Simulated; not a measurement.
# The substitutional impurity Al_Ga in GaN (P6_3mc) at charge 0

Wanted: the geometry of Al_Ga at charge 0 in GaN (P6_3mc), and the states that it brings. We take a cell of 72 host atoms with 1 Ga taken out and 1 Al put in.

Calculated with an electronic-structure code; plane-wave PAW DFT, r2SCAN; relaxation and single points of a defect supercell.

## Step 1: Starting point

The cell holds 72 atoms: 35 Ga, 36 N and 1 Al. Its edges and angles: a = 9.550 Å, b = 9.550 Å, c = 10.368 Å, α = 90.0°, β = 90.0°, γ = 120.0°. It derives from GaN (space group P6_3mc). Nearest the centre at fractional (0.444, 0.556, 0.500): Al34 at 0.00 Å, N11 at 1.95 Å, N43 at 1.95 Å, N35 at 1.95 Å, N40 at 1.95 Å, Ga9 at 3.18 Å, Ga13 at 3.18 Å, Ga41 at 3.18 Å.

As a file:

```xyz
72
Lattice="9.5498 0.0000 0.0000 -4.7749 8.2704 0.0000 0.0000 0.0000 10.3677" Properties=species:S:1:pos:R:3 pbc="T T T"
Ga    1.5916    0.9189    2.5873
Ga    0.0000    1.8379    5.1792
N     1.5916    0.9189    4.5405
N     0.0000    1.8379    1.9486
Ga    1.5916    0.9189    7.7711
Ga    0.0000    1.8379   10.3630
N     1.5916    0.9189    9.7243
N     0.0000    1.8379    7.1324
Ga    0.0000    3.6757    2.5873
Ga   -1.5916    4.5947    5.1792
N     0.0000    3.6757    4.5405
N    -1.5916    4.5947    1.9486
Ga    0.0000    3.6757    7.7711
Ga   -1.5916    4.5947   10.3630
N     0.0000    3.6757    9.7243
N    -1.5916    4.5947    7.1324
Ga   -1.5916    6.4325    2.5873
Ga   -3.1833    7.3515    5.1792
N    -1.5916    6.4325    4.5405
N    -3.1833    7.3515    1.9486
Ga   -1.5916    6.4325    7.7711
Ga   -3.1833    7.3515   10.3630
N    -1.5916    6.4325    9.7243
N    -3.1833    7.3515    7.1324
Ga    4.7749    0.9189    2.5873
Ga    3.1833    1.8379    5.1792
N     4.7749    0.9189    4.5405
N     3.1833    1.8379    1.9486
Ga    4.7749    0.9189    7.7711
Ga    3.1833    1.8379   10.3630
N     4.7749    0.9189    9.7243
N     3.1833    1.8379    7.1324
Ga    3.1833    3.6757    2.5873
Al    1.5916    4.5947    5.1792
N     3.1833    3.6757    4.5405
N     1.5916    4.5947    1.9486
Ga    3.1833    3.6757    7.7711
Ga    1.5916    4.5947   10.3630
N     3.1833    3.6757    9.7243
N     1.5916    4.5947    7.1324
Ga    1.5916    6.4325    2.5873
Ga    0.0000    7.3515    5.1792
N     1.5916    6.4325    4.5405
N     0.0000    7.3515    1.9486
Ga    1.5916    6.4325    7.7711
Ga    0.0000    7.3515   10.3630
N     1.5916    6.4325    9.7243
N     0.0000    7.3515    7.1324
Ga    7.9582    0.9189    2.5873
Ga    6.3665    1.8379    5.1792
N     7.9582    0.9189    4.5405
N     6.3665    1.8379    1.9486
Ga    7.9582    0.9189    7.7711
Ga    6.3665    1.8379   10.3630
N     7.9582    0.9189    9.7243
N     6.3665    1.8379    7.1324
Ga    6.3665    3.6757    2.5873
Ga    4.7749    4.5947    5.1792
N     6.3665    3.6757    4.5405
N     4.7749    4.5947    1.9486
Ga    6.3665    3.6757    7.7711
Ga    4.7749    4.5947   10.3630
N     6.3665    3.6757    9.7243
N     4.7749    4.5947    7.1324
Ga    4.7749    6.4325    2.5873
Ga    3.1833    7.3515    5.1792
N     4.7749    6.4325    4.5405
N     3.1833    7.3515    1.9486
Ga    4.7749    6.4325    7.7711
Ga    3.1833    7.3515   10.3630
N     4.7749    6.4325    9.7243
N     3.1833    7.3515    7.1324
```

Screening for the image-charge correction: ε∞ = (5.83, 5.83, 6.02), ε0 = (10.10, 10.10, 11.19), computed on the host (DFPT, PBEsol, on the r2SCAN cell), and a cell off the functional's own equilibrium shifts the ionic part.

The cell's shortest repeat is 9.5 Å.

## Step 2: Relaxation, r2SCAN

Each atom starts 0.05 Å or so off its site in a random direction: a symmetric start keeps its symmetry, and would miss off-centre moves and Jahn–Teller distortions. Forces are taken at one point at (¼, ¼, ¼).

File q0.relax/input.yaml:

```yaml
crystal:
  lattice:
    - [9.54981763, 0.0, 0.0]
    - [-4.77490882, 8.27038467, 0.0]
    - [0.0, 0.0, 10.36766323]
  atoms:
    - { symbol: Ga, position: [0.22222222, 0.11111111, 0.24955312] }
    - { symbol: Ga, position: [0.11111111, 0.22222222, 0.49955312] }
    - { symbol: "N", position: [0.22222222, 0.11111111, 0.43794688] }
    - { symbol: "N", position: [0.11111111, 0.22222222, 0.18794688] }
    - { symbol: Ga, position: [0.22222222, 0.11111111, 0.74955312] }
    - { symbol: Ga, position: [0.11111111, 0.22222222, 0.99955312] }
    - { symbol: "N", position: [0.22222222, 0.11111111, 0.93794688] }
    - { symbol: "N", position: [0.11111111, 0.22222222, 0.68794688] }
    - { symbol: Ga, position: [0.22222222, 0.44444444, 0.24955312] }
    - { symbol: Ga, position: [0.11111111, 0.55555556, 0.49955312] }
    - { symbol: "N", position: [0.22222222, 0.44444444, 0.43794688] }
    - { symbol: "N", position: [0.11111111, 0.55555556, 0.18794688] }
    - { symbol: Ga, position: [0.22222222, 0.44444444, 0.74955312] }
    - { symbol: Ga, position: [0.11111111, 0.55555556, 0.99955312] }
    - { symbol: "N", position: [0.22222222, 0.44444444, 0.93794688] }
    - { symbol: "N", position: [0.11111111, 0.55555556, 0.68794688] }
    - { symbol: Ga, position: [0.22222222, 0.77777778, 0.24955312] }
    - { symbol: Ga, position: [0.11111111, 0.88888889, 0.49955312] }
    - { symbol: "N", position: [0.22222222, 0.77777778, 0.43794688] }
    - { symbol: "N", position: [0.11111111, 0.88888889, 0.18794688] }
    - { symbol: Ga, position: [0.22222222, 0.77777778, 0.74955312] }
    - { symbol: Ga, position: [0.11111111, 0.88888889, 0.99955312] }
    - { symbol: "N", position: [0.22222222, 0.77777778, 0.93794688] }
    - { symbol: "N", position: [0.11111111, 0.88888889, 0.68794688] }
    - { symbol: Ga, position: [0.55555556, 0.11111111, 0.24955312] }
    - { symbol: Ga, position: [0.44444444, 0.22222222, 0.49955312] }
    - { symbol: "N", position: [0.55555556, 0.11111111, 0.43794688] }
    - { symbol: "N", position: [0.44444444, 0.22222222, 0.18794688] }
    - { symbol: Ga, position: [0.55555556, 0.11111111, 0.74955312] }
    - { symbol: Ga, position: [0.44444444, 0.22222222, 0.99955312] }
    - { symbol: "N", position: [0.55555556, 0.11111111, 0.93794688] }
    - { symbol: "N", position: [0.44444444, 0.22222222, 0.68794688] }
    - { symbol: Ga, position: [0.55555556, 0.44444444, 0.24955312] }
    - { symbol: Al, position: [0.44444444, 0.55555556, 0.49955312] }
    - { symbol: "N", position: [0.55555556, 0.44444444, 0.43794688] }
    - { symbol: "N", position: [0.44444444, 0.55555556, 0.18794688] }
    - { symbol: Ga, position: [0.55555556, 0.44444444, 0.74955312] }
    - { symbol: Ga, position: [0.44444444, 0.55555556, 0.99955312] }
    - { symbol: "N", position: [0.55555556, 0.44444444, 0.93794688] }
    - { symbol: "N", position: [0.44444444, 0.55555556, 0.68794688] }
    - { symbol: Ga, position: [0.55555556, 0.77777778, 0.24955312] }
    - { symbol: Ga, position: [0.44444444, 0.88888889, 0.49955312] }
    - { symbol: "N", position: [0.55555556, 0.77777778, 0.43794688] }
    - { symbol: "N", position: [0.44444444, 0.88888889, 0.18794688] }
    - { symbol: Ga, position: [0.55555556, 0.77777778, 0.74955312] }
    - { symbol: Ga, position: [0.44444444, 0.88888889, 0.99955312] }
    - { symbol: "N", position: [0.55555556, 0.77777778, 0.93794688] }
    - { symbol: "N", position: [0.44444444, 0.88888889, 0.68794688] }
    - { symbol: Ga, position: [0.88888889, 0.11111111, 0.24955312] }
    - { symbol: Ga, position: [0.77777778, 0.22222222, 0.49955312] }
    - { symbol: "N", position: [0.88888889, 0.11111111, 0.43794688] }
    - { symbol: "N", position: [0.77777778, 0.22222222, 0.18794688] }
    - { symbol: Ga, position: [0.88888889, 0.11111111, 0.74955312] }
    - { symbol: Ga, position: [0.77777778, 0.22222222, 0.99955312] }
    - { symbol: "N", position: [0.88888889, 0.11111111, 0.93794688] }
    - { symbol: "N", position: [0.77777778, 0.22222222, 0.68794688] }
    - { symbol: Ga, position: [0.88888889, 0.44444444, 0.24955312] }
    - { symbol: Ga, position: [0.77777778, 0.55555556, 0.49955312] }
    - { symbol: "N", position: [0.88888889, 0.44444444, 0.43794688] }
    - { symbol: "N", position: [0.77777778, 0.55555556, 0.18794688] }
    - { symbol: Ga, position: [0.88888889, 0.44444444, 0.74955312] }
    - { symbol: Ga, position: [0.77777778, 0.55555556, 0.99955312] }
    - { symbol: "N", position: [0.88888889, 0.44444444, 0.93794688] }
    - { symbol: "N", position: [0.77777778, 0.55555556, 0.68794688] }
    - { symbol: Ga, position: [0.88888889, 0.77777778, 0.24955312] }
    - { symbol: Ga, position: [0.77777778, 0.88888889, 0.49955312] }
    - { symbol: "N", position: [0.88888889, 0.77777778, 0.43794688] }
    - { symbol: "N", position: [0.77777778, 0.88888889, 0.18794688] }
    - { symbol: Ga, position: [0.88888889, 0.77777778, 0.74955312] }
    - { symbol: Ga, position: [0.77777778, 0.88888889, 0.99955312] }
    - { symbol: "N", position: [0.88888889, 0.77777778, 0.93794688] }
    - { symbol: "N", position: [0.77777778, 0.88888889, 0.68794688] }
  host:
    repeats: [3, 3, 2]
    atoms:
      - { symbol: Ga, position: [0.66666667, 0.33333333, 0.49910624] }
      - { symbol: Ga, position: [0.33333333, 0.66666667, 0.99910624] }
      - { symbol: "N", position: [0.66666667, 0.33333333, 0.87589376] }
      - { symbol: "N", position: [0.33333333, 0.66666667, 0.37589376] }
basis:
  ecutwfc: 500
  xc_grid: 2
hamiltonian:
  xc: r2scan
  pseudopotentials: { kind: paw, paw: { folder: soft_1 } }
kpoints:
  mp_grid: { grid: [1, 1, 1], shift: [0.25, 0.25, 0.25] }
scf:
  occupations: { method: fixed }
  max_iter: 100
output:
  forces: true
  charged_corrections:
    epsilon: [5.83, 5.83, 6.02]
    static_epsilon: [10.1, 10.1, 11.19]
    defect_position: [0.444444, 0.555556, 0.499553]
relax:
  f_tol: 0.02
  max_steps: 80
  random_displacement: { amplitude: 0.05, seed: 6161 }
checkpoint:
  write: "../q0.relax.run"
  compress: false
  write_wavefunctions: true
  write_every: 100000
```

On the command line:

```sh
> dft run input.yaml --threads 4 --pin off --max-ram 15073MiB --backend cpu --events-out ev --progress --plain --runs-dir out
```

Numbers of over 12 decimals in the logs are rounded to 6 here.

What it wrote:

```text
[... repeated set-up lines and file paths are left out, and long positions are rounded to six places ...]
Engine: dft, aarch64-unknown-linux-gnu
Pseudopotentials: kind: paw
Pseudopotential: Ga, paw, valence charge 13, recommended cutoff 500 eV (meta_gga), soft_1/Ga.paw
Pseudopotential: N, paw, valence charge 5, recommended cutoff 500 eV (meta_gga), soft_1/N.paw
Pseudopotential: Al, paw, valence charge 3, recommended cutoff 500 eV (meta_gga), soft_1/Al.paw
Functional definition: r2SCAN
  parameter k0 = 0.174
  parameter k1 = 0.065
  parameter a1 = 4.9479
  exchange = r2scan_x(k0 = k0, k1 = k1, a1 = a1)
  correlation = r2scan_c
Crystal: 72 atoms, lattice volume = 818.845 Å³
Basis set: ecut = 500 eV, 20899 PW (Γ), exchange–correlation on 144×144×160 points (8 copies of the dense FFT grid, shifted against one another)
Bands: 391, of which v1, the nominal top of the filled ones, is band 319 counted from 1 (318 counted from 0)
Symmetry: 1 space group operations
k-points: 1
Non-local potential: Ga, projectors of the file, l = 0: 2, l = 1: 2, l = 2: 3, l = 3: 1
Non-local potential: N, projectors of the file, l = 0: 2, l = 1: 2, l = 2: 1
Non-local potential: Al, projectors of the file, l = 0: 2, l = 1: 2, l = 2: 1
PAW form: soft (Blöchl's): semilocal exchange-correlation on the pseudo side does not see the compensation charge
PAW frozen core: Ga, regenerated for the run's functional (the file was generated under x = pbe(κ = 0.804, μ = 0.219515), c = pbe(β = 0.066725))
PAW frozen core: N, regenerated for the run's functional (the file was generated under x = pbe(κ = 0.804, μ = 0.219515), c = pbe(β = 0.066725))
PAW frozen core: Al, regenerated for the run's functional (the file was generated under x = pbe(κ = 0.804, μ = 0.219515), c = pbe(β = 0.066725))
PAW one-centre angular grid: Ga, 590 points (default); XC on 160 Gauss nodes
PAW one-centre angular grid: N, 302 points (default); XC on 160 Gauss nodes
PAW one-centre angular grid: Al, 302 points (default); XC on 160 Gauss nodes
Initial density: superposition of atomic densities (chi_scale 0.1, normalization cell, long waves kept (reshape's long-wave potential 0.10 eV rms))
Initial wavefunctions: pseudopotential atomic-orbital guess
Functional: x = r2scan, c = r2scan; τ floored in thin density (d = 2e-4 eV/Å³)
SCF iter   1: F=—  HF=-147119.416351 eV  |F-HF|=—  |Δ(HF+E_count)|=         —  Δρ=1.16e-1  dr2=8.96e1  dr2_τ=1.04e1  ethr=3.10e-3  ⟨swp⟩=4.0  Hψ=1028  notcnv=0  defer=67
preconditioner: auto → Resta (q_TF=auto, 2.617 Å⁻¹)  ε∞=4.4  [insulator: Δε(μ)=4.468 eV  Ē_g=17.867 eV  n_scr=236 (ndim 8)  ℏωp=32.8 eV  f_vac=0.000  ε∞_Penn≈4.4]
SCF iter   2: F=—  HF=-147100.677618 eV  |F-HF|=—  |Δ(HF+E_count)|=    1.87e1  Δρ=5.15e-2  dr2=1.22e1  dr2_τ=1.35e0  ethr=3.10e-3  ⟨swp⟩=3.0  Hψ=754  notcnv=0  defer=69
SCF iter   3: F=—  HF=-147102.057920 eV  |F-HF|=—  |Δ(HF+E_count)|=    1.38e0  Δρ=1.79e-2  dr2=2.00e0  dr2_τ=1.36e-1  ethr=1.91e-3  ⟨swp⟩=2.0  Hψ=329  notcnv=0  defer=68
SCF iter   4: F=—  HF=-147101.967473 eV  |F-HF|=—  |Δ(HF+E_count)|=   9.04e-2  Δρ=3.43e-3  dr2=6.69e-2  dr2_τ=3.78e-3  ethr=3.14e-4  ⟨swp⟩=2.0  Hψ=435  notcnv=0  defer=69
SCF iter   5: F=—  HF=-147102.020766 eV  |F-HF|=—  |Δ(HF+E_count)|=   5.33e-2  Δρ=2.06e-3  dr2=2.29e-2  dr2_τ=9.67e-4  ethr=1.05e-5  ⟨swp⟩=3.0  Hψ=646  notcnv=0  defer=70
SCF iter   6: F=—  HF=-147102.000566 eV  |F-HF|=—  |Δ(HF+E_count)|=   2.02e-2  Δρ=3.70e-4  dr2=1.30e-3  dr2_τ=5.04e-5  ethr=3.59e-6  ⟨swp⟩=2.0  Hψ=645  notcnv=0  defer=70
SCF iter   7: F=—  HF=-147102.001396 eV  |F-HF|=—  |Δ(HF+E_count)|=   8.30e-4  Δρ=1.33e-4  dr2=1.51e-4  dr2_τ=1.16e-5  ethr=2.04e-7  ⟨swp⟩=2.0  Hψ=704  notcnv=0  defer=69
SCF iter   8: F=—  HF=-147102.001411 eV  |F-HF|=—  |Δ(HF+E_count)|=   1.48e-5  Δρ=6.07e-5  dr2=3.00e-5  dr2_τ=3.51e-6  ethr=2.37e-8  ⟨swp⟩=2.0  Hψ=644  notcnv=0  defer=69
SCF iter   9: F=-147102.001406 eV  HF=-147102.001407 eV  |F-HF|=8.81e-7  |Δ(HF+E_count)|=   4.08e-6  Δρ=1.58e-5  dr2=2.10e-6  dr2_τ=2.84e-7  ethr=1.57e-9  ⟨swp⟩=4.0  Hψ=1263  notcnv=0
SCF 1 converged in 9 iterations: F = -147102.001406 eV  dr2 = 2.10e-6
  greatest PAW one-centre occupation: 0.994 electrons in one spin orbital (limit 2), on the Ga atom at site 25 (counted from 0), in its partial waves of l = 2
relax step   1: F+E_penalty+E_count = -147102.00140636 eV  Δ(F+E_penalty+E_count) = +0.000e0 eV  max|allowed force component| = 2.019e0 eV/Å  Δτ_max = 0.0000 Å  (9 SCF iters, dr2 threshold 1.00e-5 eV, accepted)
[... the SCF cycles and remarks between the steps are left out from here to the last step ...]
relax step   2: F+E_penalty+E_count = -147103.25061573 eV  Δ(F+E_penalty+E_count) = -1.249e0 eV  max|allowed force component| = 9.729e-1 eV/Å  Δτ_max = 0.0552 Å  (6 SCF iters, dr2 threshold 1.00e-4 eV, accepted)
relax step   3: F+E_penalty+E_count = -147103.72173151 eV  Δ(F+E_penalty+E_count) = -4.711e-1 eV  max|allowed force component| = 6.368e-2 eV/Å  Δτ_max = 0.0392 Å  (6 SCF iters, dr2 threshold 5.92e-5 eV, accepted)
SCF iter   1: F=—  HF=-147103.720772 eV  |F-HF|=—  |Δ(HF+E_count)|=         —  Δρ=8.33e-4  dr2=1.99e-3  dr2_τ=5.71e-3  ethr=4.92e-6  ⟨swp⟩=4.0  Hψ=881  notcnv=0  defer=70
SCF iter   2: F=—  HF=-147103.722311 eV  |F-HF|=—  |Δ(HF+E_count)|=   1.54e-3  Δρ=4.34e-4  dr2=5.37e-4  dr2_τ=8.23e-6  ethr=3.12e-7  ⟨swp⟩=2.0  Hψ=747  notcnv=0  defer=70
SCF iter   3: F=—  HF=-147103.722343 eV  |F-HF|=—  |Δ(HF+E_count)|=   3.25e-5  Δρ=6.42e-5  dr2=3.20e-5  dr2_τ=3.97e-6  ethr=8.42e-8  ⟨swp⟩=2.0  Hψ=630  notcnv=0  defer=66
SCF iter   4: F=—  HF=-147103.722843 eV  |F-HF|=—  |Δ(HF+E_count)|=   5.00e-4  Δρ=3.30e-5  dr2=7.14e-6  dr2_τ=1.10e-6  ethr=5.01e-9  ⟨swp⟩=2.0  Hψ=644  notcnv=0  defer=66
SCF iter   5: F=—  HF=-147103.722842 eV  |F-HF|=—  |Δ(HF+E_count)|=   6.16e-7  Δρ=1.05e-5  dr2=7.97e-7  dr2_τ=2.75e-8  ethr=1.12e-9  ⟨swp⟩=2.0  Hψ=644  notcnv=0  defer=66
SCF iter   6: F=-147103.722842 eV  HF=-147103.722842 eV  |F-HF|=7.77e-8  |Δ(HF+E_count)|=   1.92e-7  Δρ=3.61e-6  dr2=8.88e-8  dr2_τ=1.13e-8  ethr=1.57e-11  ⟨swp⟩=2.0  Hψ=1355  notcnv=0
SCF 4 converged in 6 iterations: F = -147103.722842 eV  dr2 = 8.88e-8
relax step   4: F+E_penalty+E_count = -147103.72284202 eV  Δ(F+E_penalty+E_count) = -1.111e-3 eV  max|allowed force component| = 1.398e-2 eV/Å  Δτ_max = 0.0047 Å  (6 SCF iters, accepted)
NSCF: frozen V_eff on 1 k-points
the band table was solved once a step of the walk had ended and its energy, with any forces and stress, was formed, with the checks that follow a solve (1649 applications of the Hamiltonian). They found nothing against the state; [...]
iter 1 solved again at ethr=1.40e-11 eV; its pass at ethr=3.10e-3 eV (dr2=8.91e-8 eV) is discarded
SCF iter   1: F=—  HF=-147103.722842 eV  |F-HF|=—  |Δ(HF+E_count)|=         —  Δρ=3.61e-6  dr2=8.88e-8  dr2_τ=1.13e-8  ethr=1.40e-11  ⟨swp⟩=1.0  Hψ=1086  notcnv=0
SCF iter   2: F=-147103.722842 eV  HF=-147103.722842 eV  |F-HF|=1.48e-8  |Δ(HF+E_count)|=   1.29e-8  Δρ=1.62e-6  dr2=1.89e-8  dr2_τ=1.54e-9  ethr=1.39e-11  ⟨swp⟩=4.0  Hψ=1148  notcnv=0
SCF 5 converged in 2 iterations: F = -147103.722842 eV  dr2 = 1.89e-8
NSCF: frozen V_eff on 1 k-points
the band table was solved once a step of the walk had ended and its energy, with any forces and stress, was formed, with the checks that follow a solve (1113 applications of the Hamiltonian). They found nothing against the state; [...]
SCF converged after 2 iterations
Free energy (F): -147103.722842 eV
Harris-Foulkes:  -147103.722842 eV  (|F-HF|=1.48e-8)
Internal energy: -147103.722842 eV  (E = F + TS)
E sigma→0 (E₀):  -147103.722842 eV
Fermi energy:    9.050362 eV
--- Per-component energies (eV) ---
  E_band       = -554.426604
  E_kinetic    = 8569.141413
  E_local      = -50666.294561  (includes V_loc(G=0)·N_el)
  E_nonlocal   = -1812.415553
  E_hartree    = 31975.281188
  E_xc         = -4150.577695
  E_vxc        = -5017.749708  (∫ρ·V_xc dr)
  E_paw        = -75555.773920  (= ΣΔE_a)
  E_vpaw       = -15851.047073  (= ΣTr[D̂ρ^β])
  E_aug_tail   = 0.000824  (compensation charges beyond the density's cutoff)
  E_vtau       = 273.374898  (kinetic-family band-sum trace: ∫τ·v_τ [+ j·A + Jᵃ·Aᵃ] dr)
  E_ewald      = -55439.102812
  E_core_change = -23.981728  (= ΣΔE_core)
  E_smearing   = -0.000000  (= −TS)
  E_closure    = 0.000000  (closes the sum)
  Σ components = -147103.722842   (vs F -147103.722842, Δ=0.00e0)
--- Forces (eV/Å), atoms counted from 1 ---
  atom   1  Ga     0.00333822     0.00436102     0.00006742
  atom   2  Ga    -0.00417046    -0.01004633     0.00495659
  [... 6 atoms left out ...]
  atom   9  Ga     0.00455263     0.00391046     0.00238880
  [... 1 atom left out ...]
  atom  11  N      0.00186290    -0.00340620    -0.00783931
  [... 1 atom left out ...]
  atom  13  Ga     0.00394331     0.00485359    -0.00530862
  [... 19 atoms left out ...]
  atom  33  Ga     0.00211433     0.00209328     0.00425154
  atom  34  Al     0.01273936     0.00389981     0.00588305
  atom  35  N     -0.01399836    -0.00636283    -0.00864962
  [... 4 atoms left out ...]
  atom  40  N      0.00153641     0.00608060    -0.00602989
  atom  41  Ga     0.00252652     0.00390819     0.00174931
  [... 1 atom left out ...]
  atom  43  N     -0.01102583    -0.00920692    -0.00342117
  [... 1 atom left out ...]
  atom  45  Ga     0.00251769    -0.00250132    -0.00412869
  [... 27 atoms left out ...]
  max |Σ_I F_I| component: 3.53e-3 eV/Å
--- Band table (eV) ---
  k-point 0: bands = ["-7.1805", "-6.9716", "-6.9562", "-6.8945", [... 383 left out ...] "18.4104", "18.5346", "18.7445", "18.8105"]
--- Relaxed structure (4 steps of the walk, 4 accepted, 0 SCFs on fresh bases) ---
  F+E_penalty+E_count = -147103.72284202 eV   max|allowed force component| = 1.398e-2 eV/Å
  atoms:
    - { symbol: Ga, position: [0.222031, 0.111107, 0.249582] }
    - { symbol: Ga, position: [0.111561, 0.223782, 0.499436] }
    [... 6 atoms left out ...]
    - { symbol: Ga, position: [0.222555, 0.444752, 0.250522] }
    [... 1 atom left out ...]
    - { symbol: N, position: [0.227319, 0.448055, 0.439569] }
    [... 1 atom left out ...]
    - { symbol: Ga, position: [0.222983, 0.444928, 0.748642] }
    [... 19 atoms left out ...]
    - { symbol: Ga, position: [0.555135, 0.444681, 0.250503] }
    - { symbol: Al, position: [0.444228, 0.555980, 0.499287] }
    - { symbol: N, position: [0.552826, 0.447671, 0.439640] }
    [... 4 atoms left out ...]
    - { symbol: N, position: [0.444317, 0.555548, 0.683008] }
    - { symbol: Ga, position: [0.555015, 0.777174, 0.250547] }
    [... 1 atom left out ...]
    - { symbol: N, position: [0.552392, 0.772983, 0.439588] }
    [... 1 atom left out ...]
    - { symbol: Ga, position: [0.554982, 0.776950, 0.748607] }
    [... 27 atoms left out ...]
```

It took 2.6 min on 4 threads of Arm Neoverse V1, shared host; peak memory 2.8 GiB; 9.8 min of CPU time.

Step by step:

| step | energy less that of the first step (eV) | largest force component (eV/Å) |
| --- | --- | --- |
| 1 | 0.0000 | 2.0192 |
| 2 | -1.2492 | 0.9729 |
| 3 | -1.7203 | 0.0637 |
| 4 | -1.7214 | 0.0140 |

The atoms that moved most (Å, from the sites as typed, ahead of the random displacement, the mean shift of all atoms taken out):

| atom | dx | dy | dz | length |
| --- | --- | --- | --- | --- |
| N40 | 0.002 | -0.003 | -0.052 | 0.052 |
| N35 | -0.038 | 0.024 | 0.017 | 0.048 |
| N11 | 0.035 | 0.027 | 0.016 | 0.047 |
| N43 | -0.004 | -0.042 | 0.017 | 0.046 |
| Ga45 | 0.002 | -0.010 | -0.010 | 0.014 |
| Ga13 | 0.009 | 0.001 | -0.010 | 0.013 |
| Ga41 | 0.001 | -0.008 | 0.010 | 0.013 |
| Ga9 | 0.005 | 0.000 | 0.010 | 0.011 |

The largest force component ends at 0.0140 eV/Å, within the tolerance of 0.02 eV/Å. The energy fell by 1.72 eV, counted from the randomly displaced start.

Neighbours of Al34 at the end:

| atom | distance (Å) |
| --- | --- |
| N35 | 1.897 |
| N11 | 1.898 |
| N43 | 1.898 |
| N40 | 1.905 |
| Ga41 | 3.162 |
| Ga9 | 3.164 |
| Ga45 | 3.166 |
| Ga33 | 3.167 |
| Ga13 | 3.167 |
| Ga37 | 3.171 |
| Ga26 | 3.174 |
| Ga2 | 3.175 |
| Ga58 | 3.175 |
| Ga66 | 3.177 |
| Ga10 | 3.178 |
| Ga42 | 3.178 |

(Part 1 of 2 ends here.)

[Logs are printed without paths, hosts, clocks, repeated set-up lines and the standing remarks that a program may print on its own settings, such as how far it seeks lower states.]

[Hosts, paths, dates, database ids (printed as entryN), source tags and the programs' standing remarks are cut or masked in the printed files.]

[A defect's name tells the site on which it was built; relaxed atoms can leave that site.]

[For some hosts the program warned that the k-mesh of the response run may be too coarse for force constants and the static dielectric constant; such warnings are not shown here.]
